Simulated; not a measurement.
# O_C (+2) in a 108-atom cell of SiC (P6_3mc)

One charge state (+2) of a substitutional impurity in SiC (P6_3mc), run in a cell of 108 host atoms with 1 C taken out and 1 O put in.

Main program and level: unnamed code; plane-wave PAW DFT, r2SCAN; relaxation and single points of a defect supercell at fixed charge in a uniform background.

## 1. The starting structure

The cell holds 108 atoms: 54 Si, 53 C and 1 O. Cell: a = 9.236 Å, b = 9.236 Å, c = 15.108 Å, α = 90.0°, β = 90.0°, γ = 120.0°. It derives from SiC (space group P6_3mc). Nearest the centre at fractional (0.556, 0.444, 0.542): O59 at 0.00 Å, Si89 at 1.89 Å, Si53 at 1.89 Å, Si101 at 1.89 Å, Si51 at 1.89 Å, C23 at 3.08 Å, C47 at 3.08 Å, C11 at 3.08 Å. The cell carries charge +2.

Known beforehand: the electronic dielectric constant, (7.09, 7.09, 7.35), and the static one, (10.43, 10.43, 10.95), computed on the host (DFPT, PBEsol, on the r2SCAN cell), and a cell off the functional's own equilibrium shifts the ionic part.

The cell's shortest repeat is 9.2 Å.

## 2. Relaxing the atoms, r2SCAN

Random displacements of about 0.05 Å break the site symmetry at the start, so that the relaxation can reach a distorted minimum if there is one. Forces are taken at one point at (¼, ¼, ¼). The cell holds 2 electrons fewer than the neutral one, with a uniform background that keeps it neutral on the whole.

Contents of qp2.relax/input.yaml:

```yaml
crystal:
  lattice:
    - [3.07866498, 0.0, 0.0]
    - [-1.53933249, 2.66620208, 0.0]
    - [0.0, 0.0, 15.1078644]
  atoms:
    - { symbol: Si, position: [0.33333333, 0.66666667, 0.8329854] }
    - { symbol: Si, position: [0.66666667, 0.33333333, 0.3329854] }
    - { symbol: Si, position: [0.66666667, 0.33333333, 0.66650102] }
    - { symbol: Si, position: [0.33333333, 0.66666667, 0.16650102] }
    - { symbol: Si, position: [0.0, 0.0, 0.49972248] }
    - { symbol: Si, position: [0.0, 0.0, 0.99972248] }
    - { symbol: C, position: [0.0, 0.0, 0.87436694] }
    - { symbol: C, position: [0.0, 0.0, 0.37436694] }
    - { symbol: C, position: [0.33333333, 0.66666667, 0.70799668] }
    - { symbol: C, position: [0.66666667, 0.33333333, 0.20799668] }
    - { symbol: C, position: [0.66666667, 0.33333333, 0.54152848] }
    - { symbol: C, position: [0.33333333, 0.66666667, 0.04152848] }
  supercell: [3, 3, 1]
  defects: [{ substitution: { at: 58, symbol: O } }]
total_charge: 2
basis:
  ecutwfc: 500
  xc_grid: 2
hamiltonian:
  xc: r2scan
  pseudopotentials: { kind: paw, paw: { folder: soft_1 } }
kpoints:
  mp_grid: { grid: [1, 1, 1], shift: [0.25, 0.25, 0.25] }
scf:
  occupations: { method: fixed }
  max_iter: 80
output:
  forces: true
  charged_corrections:
    epsilon: [7.09, 7.09, 7.35]
    static_epsilon: [10.43, 10.43, 10.95]
relax:
  f_tol: 0.02
  max_steps: 80
  random_displacement: { amplitude: 0.05, seed: 8011 }
checkpoint:
  write: "../qp2.relax.run"
  compress: false
  write_wavefunctions: true
  write_every: 100000
```

Started as:

```sh
> dft run input.yaml --threads 4 --pin off --max-ram 15073MiB --backend cpu --events-out ev --progress --plain --runs-dir out
```

Numbers of over 12 decimals in the logs are rounded to 6 here.

The log of the run:

```text
[... repeated set-up lines and file paths are left out, and long positions are rounded to six places ...]
Engine: dft, x86_64-unknown-linux-gnu
Pseudopotentials: kind: paw
Pseudopotential: Si, paw, valence charge 4, recommended cutoff 500 eV (meta_gga), soft_1/Si.paw
Pseudopotential: C, paw, valence charge 4, recommended cutoff 500 eV (meta_gga), soft_1/C.paw
Pseudopotential: O, paw, valence charge 6, recommended cutoff 500 eV (meta_gga), soft_1/O.paw
Functional definition: r2SCAN
  parameter k0 = 0.174
  parameter k1 = 0.065
  parameter a1 = 4.9479
  exchange = r2scan_x(k0 = k0, k1 = k1, a1 = a1)
  correlation = r2scan_c
Crystal: 108 atoms, lattice volume = 1116.095 Å³
Basis set: ecut = 500 eV, 28399 PW (Γ), exchange–correlation on 144×144×240 points (8 copies of the dense FFT grid, shifted against one another)
Bands: 324, of which v1, the nominal top of the filled ones, is band 216 counted from 1 (215 counted from 0)
Symmetry: 1 space group operations
k-points: 1
Non-local potential: Si, projectors of the file, l = 0: 2, l = 1: 2, l = 2: 1
Non-local potential: C, projectors of the file, l = 0: 2, l = 1: 2, l = 2: 1
Non-local potential: O, projectors of the file, l = 0: 2, l = 1: 2, l = 2: 1
PAW form: soft (Blöchl's): semilocal exchange-correlation on the pseudo side does not see the compensation charge
PAW frozen core: Si, regenerated for the run's functional (the file was generated under x = pbe(κ = 0.804, μ = 0.219515), c = pbe(β = 0.066725))
PAW frozen core: C, regenerated for the run's functional (the file was generated under x = pbe(κ = 0.804, μ = 0.219515), c = pbe(β = 0.066725))
PAW frozen core: O, regenerated for the run's functional (the file was generated under x = pbe(κ = 0.804, μ = 0.219515), c = pbe(β = 0.066725))
PAW one-centre angular grid: Si, 302 points (default); XC on 160 Gauss nodes
PAW one-centre angular grid: C, 302 points (default); XC on 219 of its mesh's 2255 points in the sphere
PAW one-centre angular grid: O, 302 points (default); XC on 160 Gauss nodes
Initial density: superposition of atomic densities (chi_scale 0.1, normalization cell, long waves kept (reshape's long-wave potential 0.55 eV rms))
Initial wavefunctions: pseudopotential atomic-orbital guess
Functional: x = r2scan, c = r2scan; τ floored in thin density (d = 2e-4 eV/Å³)
SCF iter   1: F=—  HF=-48541.864878 eV  |F-HF|=—  |Δ(HF+E_count)|=         —  Δρ=1.38e-1  dr2=3.01e2  dr2_τ=2.83e1  ethr=3.10e-3  ⟨swp⟩=5.0  Hψ=1107  notcnv=0  defer=106
preconditioner: auto → Resta (q_TF=auto, 2.329 Å⁻¹)  ε∞=3.8  [insulator: Δε(μ)=3.536 eV  Ē_g=13.691 eV  n_scr=244 (ndim 8)  ℏωp=23.1 eV  f_vac=0.000  ε∞_Penn≈3.8]
SCF iter   2: F=—  HF=-48467.342320 eV  |F-HF|=—  |Δ(HF+E_count)|=    7.45e1  Δρ=5.16e-2  dr2=3.09e1  dr2_τ=3.53e0  ethr=3.10e-3  ⟨swp⟩=5.0  Hψ=887  notcnv=0  defer=105
SCF iter   3: F=—  HF=-48467.554858 eV  |F-HF|=—  |Δ(HF+E_count)|=   2.13e-1  Δρ=2.13e-2  dr2=3.85e0  dr2_τ=2.57e-1  ethr=3.10e-3  ⟨swp⟩=4.0  Hψ=445  notcnv=0  defer=106
SCF iter   4: F=—  HF=-48467.988689 eV  |F-HF|=—  |Δ(HF+E_count)|=   4.34e-1  Δρ=9.04e-3  dr2=6.49e-1  dr2_τ=8.78e-2  ethr=8.90e-4  ⟨swp⟩=4.0  Hψ=565  notcnv=0  defer=106
SCF iter   5: F=—  HF=-48467.958794 eV  |F-HF|=—  |Δ(HF+E_count)|=   2.99e-2  Δρ=1.33e-3  dr2=1.54e-2  dr2_τ=1.32e-3  ethr=1.50e-4  ⟨swp⟩=3.0  Hψ=552  notcnv=0  defer=106
SCF iter   6: F=—  HF=-48467.963313 eV  |F-HF|=—  |Δ(HF+E_count)|=   4.52e-3  Δρ=3.96e-4  dr2=1.54e-3  dr2_τ=6.70e-5  ethr=3.56e-6  ⟨swp⟩=3.0  Hψ=442  notcnv=0  defer=106
SCF iter   7: F=—  HF=-48467.963440 eV  |F-HF|=—  |Δ(HF+E_count)|=   1.27e-4  Δρ=9.97e-5  dr2=1.13e-4  dr2_τ=9.35e-6  ethr=3.57e-7  ⟨swp⟩=2.0  Hψ=486  notcnv=0  defer=106
SCF iter   8: F=-48467.963441 eV  HF=-48467.963444 eV  |F-HF|=2.83e-6  |Δ(HF+E_count)|=   3.87e-6  Δρ=2.39e-5  dr2=7.78e-6  dr2_τ=4.95e-7  ethr=2.31e-9  ⟨swp⟩=3.0  Hψ=1145  notcnv=0
SCF 1 converged in 8 iterations: F = -48467.963441 eV  dr2 = 7.78e-6
  greatest PAW one-centre occupation: 0.870 electrons in one spin orbital (limit 2), on the O atom at site 58 (counted from 0), in its partial waves of l = 0
relax step   1: F+E_penalty+E_count = -48467.96344081 eV  Δ(F+E_penalty+E_count) = +0.000e0 eV  max|allowed force component| = 4.314e0 eV/Å  Δτ_max = 0.0000 Å  (8 SCF iters, dr2 threshold 1.00e-5 eV, accepted)
[... the SCF cycles and remarks between the steps are left out from here to the last step ...]
relax step   2: F+E_penalty+E_count = -48472.05519473 eV  Δ(F+E_penalty+E_count) = -4.092e0 eV  max|allowed force component| = 1.807e0 eV/Å  Δτ_max = 0.0993 Å  (6 SCF iters, dr2 threshold 1.00e-4 eV, accepted)
relax step   3: F+E_penalty+E_count = -48473.30774788 eV  Δ(F+E_penalty+E_count) = -1.253e0 eV  max|allowed force component| = 1.809e-1 eV/Å  Δτ_max = 0.1071 Å  (6 SCF iters, dr2 threshold 1.00e-4 eV, accepted)
relax step   4: F+E_penalty+E_count = -48473.30232873 eV  Δ(F+E_penalty+E_count) = +5.419e-3 eV  max|allowed force component| = 2.394e-1 eV/Å  Δτ_max = 0.0179 Å  (6 SCF iters, dr2 threshold 2.05e-6 eV, rejected (line search))
relax step   5: F+E_penalty+E_count = -48473.31837959 eV  Δ(F+E_penalty+E_count) = -1.063e-2 eV  max|allowed force component| = 5.410e-2 eV/Å  Δτ_max = 0.0088 Å  (7 SCF iters, accepted)
relax step   6: F+E_penalty+E_count = -48473.31933138 eV  Δ(F+E_penalty+E_count) = -9.518e-4 eV  max|allowed force component| = 2.989e-2 eV/Å  Δτ_max = 0.0043 Å  (6 SCF iters, accepted)
relax step   7: F+E_penalty+E_count = -48473.31942520 eV  Δ(F+E_penalty+E_count) = -9.382e-5 eV  max|allowed force component| = 2.657e-2 eV/Å  Δτ_max = 0.0014 Å  (4 SCF iters, accepted)
SCF iter   1: F=—  HF=-48473.319928 eV  |F-HF|=—  |Δ(HF+E_count)|=         —  Δρ=9.77e-5  dr2=5.90e-5  dr2_τ=4.78e-4  ethr=2.79e-7  ⟨swp⟩=5.0  Hψ=617  notcnv=0  defer=106
SCF iter   2: F=—  HF=-48473.319560 eV  |F-HF|=—  |Δ(HF+E_count)|=   3.68e-4  Δρ=5.01e-5  dr2=1.55e-5  dr2_τ=8.04e-7  ethr=1.37e-8  ⟨swp⟩=2.0  Hψ=545  notcnv=0  defer=103
SCF iter   3: F=—  HF=-48473.319563 eV  |F-HF|=—  |Δ(HF+E_count)|=   3.68e-6  Δρ=1.51e-5  dr2=1.75e-6  dr2_τ=2.36e-7  ethr=3.59e-9  ⟨swp⟩=2.0  Hψ=436  notcnv=0  defer=103
SCF iter   4: F=—  HF=-48473.319564 eV  |F-HF|=—  |Δ(HF+E_count)|=   2.32e-7  Δρ=5.57e-6  dr2=2.46e-7  dr2_τ=3.39e-8  ethr=4.05e-10  ⟨swp⟩=3.0  Hψ=440  notcnv=0  defer=103
SCF iter   5: F=-48473.319564 eV  HF=-48473.319564 eV  |F-HF|=7.28e-9  |Δ(HF+E_count)|=   5.94e-9  Δρ=1.57e-6  dr2=1.68e-8  dr2_τ=9.71e-10  ethr=2.31e-11  ⟨swp⟩=5.0  Hψ=1032  notcnv=0
SCF 8 converged in 5 iterations: F = -48473.319564 eV  dr2 = 1.68e-8
relax step   8: F+E_penalty+E_count = -48473.31956354 eV  Δ(F+E_penalty+E_count) = -1.383e-4 eV  max|allowed force component| = 1.452e-2 eV/Å  Δτ_max = 0.0036 Å  (5 SCF iters, accepted)
NSCF: frozen V_eff on 1 k-points
the band table was solved once a step of the walk had ended and its energy, with any forces and stress, was formed, with the checks that follow a solve (1744 applications of the Hamiltonian). They found nothing against the state; [...]
iter 1 solved again at ethr=3.88e-12 eV; its pass at ethr=3.10e-3 eV (dr2=1.68e-8 eV) is discarded
SCF iter   1: F=—  HF=-48473.319564 eV  |F-HF|=—  |Δ(HF+E_count)|=         —  Δρ=1.57e-6  dr2=1.68e-8  dr2_τ=9.71e-10  ethr=3.88e-12  ⟨swp⟩=1.0  Hψ=900  notcnv=0
SCF iter   2: F=-48473.319564 eV  HF=-48473.319564 eV  |F-HF|=3.51e-9  |Δ(HF+E_count)|=   6.18e-9  Δρ=9.02e-7  dr2=5.74e-9  dr2_τ=2.47e-10  ethr=3.88e-12  ⟨swp⟩=3.0  Hψ=705  notcnv=0
SCF 9 converged in 2 iterations: F = -48473.319564 eV  dr2 = 5.74e-9
NSCF: frozen V_eff on 1 k-points
the band table was solved once a step of the walk had ended and its energy, with any forces and stress, was formed, with the checks that follow a solve (1052 applications of the Hamiltonian). They found nothing against the state; [...]
SCF converged after 2 iterations
Free energy (F): -48473.319564 eV
Harris-Foulkes:  -48473.319564 eV  (|F-HF|=3.51e-9)
Internal energy: -48473.319564 eV  (E = F + TS)
E sigma→0 (E₀):  -48473.319564 eV
Fermi energy:    9.163929 eV
--- Per-component energies (eV) ---
  E_band       = 1329.808670
  E_kinetic    = 7254.201753
  E_local      = -5425.299006  (includes V_loc(G=0)·N_el)
  E_nonlocal   = 2399.507809
  E_hartree    = 1855.805420
  E_xc         = -5479.865453
  E_vxc        = -6369.089270  (∫ρ·V_xc dr)
  E_paw        = -33534.683083  (= ΣΔE_a)
  E_vpaw       = -538.875350  (= ΣTr[D̂ρ^β])
  E_aug_tail   = 0.001061  (compensation charges beyond the density's cutoff)
  E_vtau       = 297.750785  (kinetic-family band-sum trace: ∫τ·v_τ [+ j·A + Jᵃ·Aᵃ] dr)
  E_ewald      = -15537.515719
  E_core_change = -5.472344  (= ΣΔE_core)
  E_smearing   = -0.000000  (= −TS)
  E_closure    = -0.000000  (closes the sum)
  E_deformation_potential = 36.120239  (in the stress; not in F)
  Σ components = -48473.319564   (vs F -48473.319564, Δ=0.00e0)
--- Forces (eV/Å), atoms counted from 1 ---
  atom   1  Si    -0.00011034     0.00062552     0.00001051
  atom   2  Si     0.00082196    -0.00034382     0.00053083
  [... 8 atoms left out ...]
  atom  11  C      0.00008581    -0.00231850     0.00104893
  [... 11 atoms left out ...]
  atom  23  C     -0.00078341     0.00088717     0.00073109
  [... 23 atoms left out ...]
  atom  47  C     -0.00138255    -0.00178433     0.00149941
  [... 3 atoms left out ...]
  atom  51  Si     0.00166901     0.00067004     0.01392072
  [... 1 atom left out ...]
  atom  53  Si     0.00275259    -0.00007213    -0.00025949
  [... 5 atoms left out ...]
  atom  59  O     -0.00126092    -0.00184526    -0.01089053
  [... 11 atoms left out ...]
  atom  71  C     -0.00107133    -0.00029280     0.00187642
  [... 17 atoms left out ...]
  atom  89  Si    -0.00193102    -0.00040354     0.00245350
  [... 11 atoms left out ...]
  atom 101  Si     0.00160614     0.00081531     0.00086978
  [... 5 atoms left out ...]
  atom 107  C      0.00212943     0.00052964     0.00154850
  [... 1 atom left out ...]
  max |Σ_I F_I| component: 6.46e-2 eV/Å
--- Charged-cell corrections in eV (Makov–Payne, q = +2.000 e, ε = [10.430, 10.430, 10.950]) ---
  F (periodic)     = -48473.319564  (uncorrected; the corrections below are reported, never added to it)
  E_corr1          = +0.666091  (monopole, q²α_M/2ε̄L, of the cell on which ε is isotropic)
  F Makov-Payne    = -48472.653473  (F + E_corr1; no measured alignment; for a localised charge, not one spread in a band: unchecked)
  no potential alignment in this run, which stands beside a crystal: run the host's input off dft write-host-input, and read the two finished runs by dft place-levels (neither reads a slab, a wire or a sheet, whose cell leaves a vacuum)
--- Band table (eV) ---
  k-point 0: bands = ["-13.0189", "-6.4250", "-6.0877", "-6.0004", [... 316 left out ...] "18.0633", "18.1029", "18.1322", "18.1562"]
--- Relaxed structure (8 steps of the walk, 7 accepted, 0 SCFs on fresh bases) ---
  F+E_penalty+E_count = -48473.31956354 eV   max|allowed force component| = 1.452e-2 eV/Å
  atoms:
    - { symbol: Si, position: [0.111298, 0.222042, 0.833824] }
    - { symbol: Si, position: [0.221585, 0.110588, 0.331944] }
    [... 8 atoms left out ...]
    - { symbol: C, position: [0.224342, 0.112941, 0.542039] }
    [... 11 atoms left out ...]
    - { symbol: C, position: [0.224481, 0.446165, 0.542014] }
    [... 23 atoms left out ...]
    - { symbol: C, position: [0.554605, 0.113070, 0.542051] }
    [... 3 atoms left out ...]
    - { symbol: Si, position: [0.555875, 0.444904, 0.675966] }
    [... 1 atom left out ...]
    - { symbol: Si, position: [0.319915, 0.327400, 0.496828] }
    [... 5 atoms left out ...]
    - { symbol: O, position: [0.555411, 0.445469, 0.540294] }
    [... 11 atoms left out ...]
    - { symbol: C, position: [0.554658, 0.776367, 0.541998] }
    [... 17 atoms left out ...]
    - { symbol: Si, position: [0.672995, 0.327825, 0.496819] }
    [... 11 atoms left out ...]
    - { symbol: Si, position: [0.673286, 0.680735, 0.496864] }
    [... 5 atoms left out ...]
    - { symbol: C, position: [0.887836, 0.776400, 0.542044] }
    [... 1 atom left out ...]
```

Run time: 1.8 min. Hardware: 4 threads of Intel Xeon Platinum 8488C (Sapphire Rapids), shared host; peak memory 3.1 GiB.

Relaxation path:

```tsv
step	energy less that of the first step (eV)	largest force component (eV/Å)
1	0.0000	4.3142
2	-4.0918	1.8068
3	-5.3443	0.1809
4	-5.3389	0.2394
5	-5.3549	0.0541
6	-5.3559	0.0299
7	-5.3560	0.0266
8	-5.3561	0.0145
```

Relaxation step 4 was tried and not accepted.

The atoms that moved most (Å, from the sites as typed, ahead of the random displacement, the mean shift of all atoms taken out):

```tsv
atom	dx	dy	dz	length
Si51	0.001	0.000	0.143	0.143
Si53	-0.096	-0.052	-0.044	0.118
Si101	-0.003	0.108	-0.043	0.117
Si89	0.084	-0.048	-0.044	0.107
Si49	0.007	-0.004	0.024	0.025
Si85	0.006	-0.004	0.024	0.025
Si37	0.006	-0.003	0.024	0.025
Si14	-0.014	0.012	-0.016	0.024
```

The largest force component ends at 0.0145 eV/Å, within the tolerance of 0.02 eV/Å. The energy fell by 5.36 eV, counted from the randomly displaced start.

Neighbours of O59 at the end:

```tsv
atom	distance (Å)
Si89	1.993
Si101	1.993
Si53	1.995
Si51	2.050
C92	3.055
C104	3.057
C56	3.059
C71	3.060
C23	3.060
C107	3.064
C11	3.065
C47	3.066
C95	3.067
C57	3.074
C93	3.084
C45	3.085
```

[end of part 1 of 2]

[Logs are printed without paths, hosts, clocks, repeated set-up lines and the standing remarks that a program may print on its own settings, such as how far it seeks lower states.]

[Hosts, paths, dates, database ids (printed as entryN), source tags and the programs' standing remarks are cut or masked in the printed files.]

[A defect's name tells the site on which it was built; relaxed atoms can leave that site.]

[For some hosts the program warned that the k-mesh of the response run may be too coarse for force constants and the static dielectric constant; such warnings are not shown here.]
